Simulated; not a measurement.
# MgS: electronic free energy of the static lattice less the lowest against volume, fitted and tested on a withheld row

System: MgS, 1 Mg and 1 S in the cell, space group F-43m. From the study “MgS: band edges against volume”.

Method: DFT PBEsol, scalar-relativistic, plane waves, PAW. Settings shared by all rows: cutoff 420 eV, 8×8×8 k-mesh, Gaussian occupations, smearing width 0.01 eV. A parabola through the 4 points from -3.0 to 4.0 GPa with the conduction minimum at Γ gives a gap of 3.32 eV and a slope of 85 meV/GPa at zero pressure. Semilocal functionals usually give gaps that are too small, and light masses that are too light along with them. Without spin–orbit coupling the valence top is threefold; the coupling would split off one band and change the heavy-hole masses.

Each row is one run; the cell is scaled evenly and the fractional positions agree within 0.0002.

Results; the value marked ? is withheld (times on 4 threads of Arm Neoverse V2, shared host):

| volume (Å³/atom) | electronic free energy of the static lattice less the lowest (meV/atom) | time |
| --- | --- | --- |
| 19.182 | ? | 1.7 s |
| 20.31 | 45.1 | 1.7 s |
| 21.213 | 12.8 | 1.8 s |
| 21.89 | 0.4 | 2 s |
| 23.244 | 0.0 | 2.1 s |
| 23.921 | 9.8 | 2.2 s |

Fit the rows given and predict the electronic free energy of the static lattice less the lowest at volume = 19.182 Å³/atom.

**Law.** Energy against volume follows the Birch–Murnaghan form, which is a polynomial in the Eulerian strain: second order (which fixes B′ at 4), a parabola in t = (V/21.89)^(−2/3) − 1. In symbols, E = c0 + c1 t + c2 t², with electronic free energy of the static lattice less the lowest in meV/atom.

**Fit.** Least squares on 5 rows gives c0 = 0.39647, c1 = 384.274 and c2 = 9540.85.

| volume (Å³/atom) | t | computed | fit | computed − fit |
| --- | --- | --- | --- | --- |
| 20.31 | 0.051213 | 45.1 | 45.10 | 0.00 |
| 21.213 | 0.021165 | 12.8 | 12.80 | 0.00 |
| 21.89 | 0 | 0.4 | 0.40 | 0.00 |
| 23.244 | -0.039222 | 0.0 | 0.00 | 0.00 |
| 23.921 | -0.057436 | 9.8 | 9.80 | 0.00 |

The slope vanishes at t = -0.02014, so the minimum lies at V = 21.89 × (1 + t)^(−3/2) = 22.57 Å³/atom. There B = V d²E/dV² = (4/9)(1 + t)² (d²E/dt²) / V = 57.8 GPa.

**Prediction.** At volume = 19.182 Å³/atom, t = 0.09203, so the law predicts 116.57 meV/atom. The computed value is 116.6 meV/atom, within one unit of its last digit of the prediction. The row lies beyond the fitted rows, so this is an extrapolation. The miss is of the size of the rounding of the printed values.

[Hosts, paths, dates, database ids (printed as entryN), source tags and the programs' standing remarks are cut or masked in the printed files.]
